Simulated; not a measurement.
# LiF (Fm-3m): V_F, q = +1

Aim: the structure, spin and electronic states of V_F in LiF (Fm-3m) with charge +1. The model is a cell of 54 host atoms with 1 F taken out.

Main program and level: unnamed code; plane-wave PAW DFT, PBEsol and HSE06; relaxation and single points of a defect supercell at fixed charge in a uniform background.

### Step 1. The structure

The cell holds 53 atoms: 27 Li and 26 F. Its edges and angles: a = 8.499 Å, b = 8.499 Å, c = 8.499 Å, α = 60.0°, β = 60.0°, γ = 60.0°. It derives from LiF (space group Fm-3m). Nearest the centre at fractional (0.500, 0.500, 0.500): Li28 at 2.00 Å, Li32 at 2.00 Å, Li44 at 2.00 Å, Li34 at 2.00 Å, Li50 at 2.00 Å, Li46 at 2.00 Å, F12 at 2.83 Å, F16 at 2.83 Å. The cell carries charge +1.

As a file:

```xyz
53
Lattice="0.0000 6.0099 6.0099 6.0099 0.0000 6.0099 6.0099 6.0099 0.0000" Properties=species:S:1:pos:R:3 pbc="T T T"
Li    0.0000    0.0000    0.0000
F     2.0033    2.0033    2.0033
Li    2.0033    2.0033    0.0000
F     4.0066    4.0066    2.0033
Li    4.0066    4.0066    0.0000
F     6.0099    6.0099    2.0033
Li    2.0033    0.0000    2.0033
F     4.0066    2.0033    4.0066
Li    4.0066    2.0033    2.0033
F     6.0099    4.0066    4.0066
Li    6.0099    4.0066    2.0033
F     8.0132    6.0099    4.0066
Li    4.0066    0.0000    4.0066
F     6.0099    2.0033    6.0099
Li    6.0099    2.0033    4.0066
F     8.0132    4.0066    6.0099
Li    8.0132    4.0066    4.0066
F    10.0165    6.0099    6.0099
Li    0.0000    2.0033    2.0033
F     2.0033    4.0066    4.0066
Li    2.0033    4.0066    2.0033
F     4.0066    6.0099    4.0066
Li    4.0066    6.0099    2.0033
F     6.0099    8.0132    4.0066
Li    2.0033    2.0033    4.0066
F     4.0066    4.0066    6.0099
Li    4.0066    4.0066    4.0066
Li    6.0099    6.0099    4.0066
F     8.0132    8.0132    6.0099
Li    4.0066    2.0033    6.0099
F     6.0099    4.0066    8.0132
Li    6.0099    4.0066    6.0099
F     8.0132    6.0099    8.0132
Li    8.0132    6.0099    6.0099
F    10.0165    8.0132    8.0132
Li    0.0000    4.0066    4.0066
F     2.0033    6.0099    6.0099
Li    2.0033    6.0099    4.0066
F     4.0066    8.0132    6.0099
Li    4.0066    8.0132    4.0066
F     6.0099   10.0165    6.0099
Li    2.0033    4.0066    6.0099
F     4.0066    6.0099    8.0132
Li    4.0066    6.0099    6.0099
F     6.0099    8.0132    8.0132
Li    6.0099    8.0132    6.0099
F     8.0132   10.0165    8.0132
Li    4.0066    4.0066    8.0132
F     6.0099    6.0099   10.0165
Li    6.0099    6.0099    8.0132
F     8.0132    8.0132   10.0165
Li    8.0132    8.0132    8.0132
F    10.0165   10.0165   10.0165
```

Screening for the image-charge correction: ε∞ = 2.09, ε0 = 9.46, from a response run on this crystal (DFPT, PBEsol) at that run's own cell.

The cell's shortest repeat is 8.5 Å.

### Step 2. Geometry, PBEsol

Random displacements of about 0.05 Å break the site symmetry at the start, so that the relaxation can reach a distorted minimum if there is one. Forces are taken at one point at (¼, ¼, ¼). The cell holds 1 electron fewer than the neutral one, with a uniform background that keeps it neutral on the whole.

qp1.relax/input.yaml reads:

```yaml
crystal:
  lattice:
    - [0.0, 2.00329385, 2.00329385]
    - [2.00329385, 0.0, 2.00329385]
    - [2.00329385, 2.00329385, 0.0]
  atoms:
    - { symbol: Li, position: [0.0, 0.0, 0.0] }
    - { symbol: F, position: [0.5, 0.5, 0.5] }
  supercell: [3, 3, 3]
  defects: [{ vacancy: 27 }]
total_charge: 1
basis:
  ecutwfc: 420
  xc_grid: 2
hamiltonian:
  xc: pbesol
  pseudopotentials: { kind: paw, paw: { folder: soft_1 }, xc_functional: pbe }
kpoints:
  mp_grid: { grid: [1, 1, 1], shift: [0.25, 0.25, 0.25] }
scf:
  occupations: { method: fixed }
  max_iter: 60
output:
  forces: true
  charged_corrections:
    epsilon: 2.09
    static_epsilon: 9.46
    defect_position: [0.5, 0.5, 0.5]
relax:
  f_tol: 0.02
  max_steps: 60
  random_displacement: { amplitude: 0.05, seed: 1404 }
checkpoint:
  write: "../qp1.relax.run"
  compress: false
  write_wavefunctions: true
  write_every: 100000
```

Command:

```sh
> dft run input.yaml --threads 8 --pin off --max-ram 18841MiB --backend cpu --events-out ev --progress --plain --runs-dir out
```

Numbers of over 12 decimals in the logs are rounded to 6 here.

What it wrote:

```text
[... repeated set-up lines and file paths are left out, and long positions are rounded to six places ...]
Engine: dft, aarch64-unknown-linux-gnu
Pseudopotentials: kind: paw
Pseudopotential: Li, paw, valence charge 3, recommended cutoff 420 eV (normal), soft_1/Li.paw
Pseudopotential: F, paw, valence charge 7, recommended cutoff 420 eV (normal), soft_1/F.paw
Functional definition: PBEsol
  exchange = pbesol_x
  correlation = pbesol_c
Crystal: 53 atoms, lattice volume = 434.138 Å³
Basis set: ecut = 420 eV, 8441 PW (Γ), exchange–correlation on 120×120×120 points (8 copies of the dense FFT grid, shifted against one another)
Bands: 184, of which v1, the nominal top of the filled ones, is band 131 counted from 1 (130 counted from 0)
Symmetry: 1 space group operations
k-points: 1
Non-local potential: Li, projectors of the file, l = 0: 3, l = 1: 2, l = 2: 1
Non-local potential: F, projectors of the file, l = 0: 2, l = 1: 2, l = 2: 1
PAW form: soft (Blöchl's): semilocal exchange-correlation on the pseudo side does not see the compensation charge
PAW frozen core: F, regenerated for the run's functional, and the local potential with it (the file was generated under x = pbe(κ = 0.804, μ = 0.219515), c = pbe(β = 0.066725))
PAW one-centre angular grid: Li, 110 points (default); XC on 64 Gauss nodes
PAW one-centre angular grid: F, 110 points (default); XC on 64 Gauss nodes
Initial density: superposition of atomic densities (chi_scale 0.1, normalization cell, long waves kept (reshape's long-wave potential 0.32 eV rms))
Initial wavefunctions: pseudopotential atomic-orbital guess
Functional: x = pbesol(κ = 0.804, μ = 0.123457), c = pbesol(β = 0.046)
SCF iter   1: F=—  HF=-26375.215589 eV  |F-HF|=—  |Δ(HF+E_count)|=         —  Δρ=6.18e-2  dr2=9.17e0  ethr=3.10e-3  ⟨swp⟩=4.0  Hψ=555  notcnv=0  defer=50
preconditioner: auto → Resta (q_TF=auto, 2.508 Å⁻¹)  ε∞=2.7  [insulator: Δε(μ)=4.722 eV  Ē_g=19.431 eV  n_scr=112 (ndim 8)  ℏωp=25.7 eV  f_vac=0.000  ε∞_Penn≈2.7]
SCF iter   2: F=—  HF=-26377.062856 eV  |F-HF|=—  |Δ(HF+E_count)|=    1.85e0  Δρ=3.45e-2  dr2=3.03e0  ethr=3.10e-3  ⟨swp⟩=2.0  Hψ=197  notcnv=0  defer=48
SCF iter   3: F=—  HF=-26378.024894 eV  |F-HF|=—  |Δ(HF+E_count)|=   9.62e-1  Δρ=1.71e-2  dr2=6.69e-1  ethr=1.16e-3  ⟨swp⟩=2.0  Hψ=219  notcnv=0  defer=51
SCF iter   4: F=—  HF=-26377.883304 eV  |F-HF|=—  |Δ(HF+E_count)|=   1.42e-1  Δρ=2.15e-3  dr2=1.60e-2  ethr=2.55e-4  ⟨swp⟩=2.0  Hψ=238  notcnv=0  defer=51
SCF iter   5: F=—  HF=-26377.901943 eV  |F-HF|=—  |Δ(HF+E_count)|=   1.86e-2  Δρ=8.14e-4  dr2=1.91e-3  ethr=6.12e-6  ⟨swp⟩=3.0  Hψ=270  notcnv=0  defer=51
SCF iter   6: F=—  HF=-26377.902601 eV  |F-HF|=—  |Δ(HF+E_count)|=   6.59e-4  Δρ=3.37e-4  dr2=4.07e-4  ethr=7.28e-7  ⟨swp⟩=2.0  Hψ=284  notcnv=0  defer=51
SCF iter   7: F=—  HF=-26377.902832 eV  |F-HF|=—  |Δ(HF+E_count)|=   2.31e-4  Δρ=8.17e-5  dr2=5.05e-5  ethr=1.55e-7  ⟨swp⟩=2.0  Hψ=231  notcnv=0  defer=51
SCF iter   8: F=-26377.902917 eV  HF=-26377.902914 eV  |F-HF|=2.34e-6  |Δ(HF+E_count)|=   8.24e-5  Δρ=3.04e-5  dr2=3.94e-6  ethr=3.82e-9  ⟨swp⟩=4.0  Hψ=453  notcnv=0
SCF 1 converged in 8 iterations: F = -26377.902917 eV  dr2 = 3.94e-6
  greatest PAW one-centre occupation: 1.000 electrons in one spin orbital (limit 2), on the Li atom at site 47 (counted from 0), in its partial waves of l = 0
relax step   1: F+E_penalty+E_count = -26377.90291665 eV  Δ(F+E_penalty+E_count) = +0.000e0 eV  max|allowed force component| = 1.669e0 eV/Å  Δτ_max = 0.0000 Å  (8 SCF iters, dr2 threshold 1.00e-5 eV, accepted)
[... the SCF cycles and remarks between the steps are left out from here to the last step ...]
relax step   2: F+E_penalty+E_count = -26379.09108869 eV  Δ(F+E_penalty+E_count) = -1.188e0 eV  max|allowed force component| = 6.217e-1 eV/Å  Δτ_max = 0.1678 Å  (6 SCF iters, dr2 threshold 1.00e-4 eV, accepted)
relax step   3: F+E_penalty+E_count = -26379.37852377 eV  Δ(F+E_penalty+E_count) = -2.874e-1 eV  max|allowed force component| = 3.338e-2 eV/Å  Δτ_max = 0.0743 Å  (6 SCF iters, dr2 threshold 2.42e-5 eV, accepted)
SCF iter   1: F=—  HF=-26379.379789 eV  |F-HF|=—  |Δ(HF+E_count)|=         —  Δρ=1.19e-3  dr2=2.61e-3  ethr=1.01e-5  ⟨swp⟩=5.0  Hψ=333  notcnv=0  defer=51
SCF iter   2: F=—  HF=-26379.380554 eV  |F-HF|=—  |Δ(HF+E_count)|=   7.65e-4  Δρ=6.25e-4  dr2=8.04e-4  ethr=9.95e-7  ⟨swp⟩=1.0  Hψ=192  notcnv=0  defer=51
SCF iter   3: F=—  HF=-26379.380891 eV  |F-HF|=—  |Δ(HF+E_count)|=   3.37e-4  Δρ=1.02e-4  dr2=2.74e-5  ethr=3.07e-7  ⟨swp⟩=2.0  Hψ=263  notcnv=0  defer=44
SCF iter   4: F=—  HF=-26379.381053 eV  |F-HF|=—  |Δ(HF+E_count)|=   1.62e-4  Δρ=3.52e-5  dr2=2.85e-6  ethr=1.05e-8  ⟨swp⟩=3.0  Hψ=242  notcnv=0  defer=44
SCF iter   5: F=—  HF=-26379.381055 eV  |F-HF|=—  |Δ(HF+E_count)|=   1.26e-6  Δρ=8.03e-6  dr2=1.89e-7  ethr=1.09e-9  ⟨swp⟩=2.0  Hψ=218  notcnv=0  defer=44
SCF iter   6: F=-26379.381055 eV  HF=-26379.381055 eV  |F-HF|=1.65e-8  |Δ(HF+E_count)|=   1.58e-7  Δρ=3.25e-6  dr2=2.67e-8  ethr=3.82e-11  ⟨swp⟩=3.0  Hψ=450  notcnv=0
SCF 4 converged in 6 iterations: F = -26379.381055 eV  dr2 = 2.67e-8
relax step   4: F+E_penalty+E_count = -26379.38105474 eV  Δ(F+E_penalty+E_count) = -2.531e-3 eV  max|allowed force component| = 2.591e-3 eV/Å  Δτ_max = 0.0124 Å  (6 SCF iters, accepted)
NSCF: frozen V_eff on 1 k-points
the search or the solves at the SCF's close may have found levels that the self-consistency loop had missed (the run counts none). By its estimate they hold under 1e-12 electrons; where the run keeps them, the occupations were computed again with them
the band table was solved once a step of the walk had ended and its energy, with any forces and stress, was formed, with the checks that follow a solve (908 applications of the Hamiltonian). They found nothing against the state; [...]
SCF converged after 6 iterations
Free energy (F): -26379.381055 eV
Harris-Foulkes:  -26379.381055 eV  (|F-HF|=1.65e-8)
Internal energy: -26379.381055 eV  (E = F + TS)
E sigma→0 (E₀):  -26379.381055 eV
Fermi energy:    0.831022 eV
--- Per-component energies (eV) ---
  E_band       = -3135.483203
  E_kinetic    = 5615.948090
  E_local      = -17574.179594  (includes V_loc(G=0)·N_el)
  E_nonlocal   = 1750.988771
  E_hartree    = 6148.475479
  E_xc         = -2233.980592
  E_vxc        = -2885.881836  (∫ρ·V_xc dr)
  E_paw        = -5765.345009  (= ΣΔE_a)
  E_vpaw       = -2339.328081  (= ΣTr[D̂ρ^β])
  E_aug_tail   = 0.025859  (compensation charges beyond the density's cutoff)
  E_ewald      = -14322.417567
  E_core_change = 1.103509  (= ΣΔE_core)
  E_smearing   = -0.000000  (= −TS)
  E_closure    = -0.000000  (closes the sum)
  E_deformation_potential = 15.574763  (in the stress; not in F)
  Σ components = -26379.381055   (vs F -26379.381055, Δ=0.00e0)
--- Forces (eV/Å), atoms counted from 1 ---
  atom   1  Li     0.00036238    -0.00018145    -0.00048684
  atom   2  F      0.00012936     0.00013885     0.00064527
  [... 7 atoms left out ...]
  atom  10  F     -0.00014757     0.00123561     0.00181457
  [... 1 atom left out ...]
  atom  12  F      0.00003458    -0.00011046     0.00000877
  [... 11 atoms left out ...]
  atom  24  F      0.00006114     0.00118804    -0.00123194
  [... 3 atoms left out ...]
  atom  28  Li    -0.00047547    -0.00150609    -0.00007977
  [... 2 atoms left out ...]
  atom  31  F     -0.00004870    -0.00093764     0.00061482
  atom  32  Li    -0.00204655    -0.00017364    -0.00070460
  [... 1 atom left out ...]
  atom  34  Li    -0.00021329     0.00210845     0.00124462
  [... 9 atoms left out ...]
  atom  44  Li    -0.00055585    -0.00223616    -0.00061155
  [... 1 atom left out ...]
  atom  46  Li     0.00259127     0.00060430     0.00181523
  [... 3 atoms left out ...]
  atom  50  Li     0.00160180     0.00138592    -0.00052096
  [... 3 atoms left out ...]
  max |Σ_I F_I| component: 3.20e-6 eV/Å
--- Charged-cell corrections in eV (Makov–Payne, q = +1.000 e, ε = 9.460) ---
  F (periodic)     = -26379.381055  (uncorrected; the corrections below are reported, never added to it)
  E_corr1          = +0.290309  (monopole, q²α_M/2εL)
  F Makov-Payne    = -26379.090745  (F + E_corr1; no measured alignment; for a localised charge, not one spread in a band: unchecked)
  no potential alignment in this run, which stands beside a crystal: run the host's input off dft write-host-input, and read the two finished runs by dft place-levels (neither reads a slab, a wire or a sheet, whose cell leaves a vacuum)
--- Band table (eV) ---
  k-point 0: bands = ["-39.4175", "-39.4076", "-39.4062", "-39.4060", [... 176 left out ...] "18.3214", "18.4623", "18.4623", "18.8238"]
--- Relaxed structure (4 steps of the walk, 4 accepted, 0 SCFs on fresh bases) ---
  F+E_penalty+E_count = -26379.38105474 eV   max|allowed force component| = 2.591e-3 eV/Å
  atoms:
    - { symbol: Li, position: [0.000297, -0.000591, 0.000922] }
    - { symbol: F, position: [0.166599, 0.165726, 0.167288] }
    [... 7 atoms left out ...]
    - { symbol: F, position: [0.173841, 0.499388, 0.500974] }
    [... 1 atom left out ...]
    - { symbol: F, position: [0.173744, 0.499393, 0.827449] }
    [... 11 atoms left out ...]
    - { symbol: F, position: [0.500263, 0.172941, 0.827373] }
    [... 3 atoms left out ...]
    - { symbol: Li, position: [0.317013, 0.316086, 0.684188] }
    [... 2 atoms left out ...]
    - { symbol: F, position: [0.500263, 0.825871, 0.174462] }
    - { symbol: Li, position: [0.316954, 0.682654, 0.317723] }
    [... 1 atom left out ...]
    - { symbol: Li, position: [0.316984, 0.682695, 0.684188] }
    [... 9 atoms left out ...]
    - { symbol: Li, position: [0.683500, 0.316104, 0.317731] }
    [... 1 atom left out ...]
    - { symbol: Li, position: [0.683535, 0.316122, 0.684173] }
    [... 3 atoms left out ...]
    - { symbol: Li, position: [0.683557, 0.682682, 0.317640] }
    [... 3 atoms left out ...]
```

It took 6.6 s on 8 threads of Arm Neoverse V2, shared host; peak memory 0.8 GiB.

Relaxation path:

```
step  energy less that of the first step (eV)  largest force component (eV/Å)
   1                                   0.0000                          1.6693
   2                                  -1.1882                          0.6217
   3                                  -1.4756                          0.0334
   4                                  -1.4781                          0.0026
```

The atoms that moved most (Å, from the sites as typed, ahead of the random displacement, the mean shift of all atoms taken out):

```
atom      dx      dy      dz  length
Li50   0.000   0.000   0.200   0.200
Li28   0.000   0.000  -0.200   0.200
Li34   0.200   0.000   0.000   0.200
Li32   0.000  -0.199   0.000   0.199
Li46   0.000   0.199   0.000   0.199
Li44  -0.199   0.000   0.000   0.199
 F29  -0.042  -0.042   0.000   0.059
 F33  -0.042   0.000  -0.042   0.059
```

The largest force component ends at 0.0026 eV/Å, within the tolerance of 0.02 eV/Å. The energy fell by 1.48 eV, counted from the randomly displaced start.

The atoms nearest to the centre after the run:

```
atom  distance (Å)
Li32         2.196
Li44         2.201
Li50         2.201
Li34         2.205
Li28         2.205
Li46         2.210
 F26         2.768
 F31         2.768
 F10         2.771
 F16         2.771
 F43         2.772
 F33         2.774
 F22         2.774
 F45         2.778
 F12         2.778
 F39         2.779
```

(Continued in part 2 of 2.)

[Logs are printed without paths, hosts, clocks, repeated set-up lines and the standing remarks that a program may print on its own settings, such as how far it seeks lower states.]

[Hosts, paths, dates, database ids (printed as entryN), source tags and the programs' standing remarks are cut or masked in the printed files.]

[A defect's name tells the site on which it was built; relaxed atoms can leave that site.]

[For some hosts the program warned that the k-mesh of the response run may be too coarse for force constants and the static dielectric constant; such warnings are not shown here.]
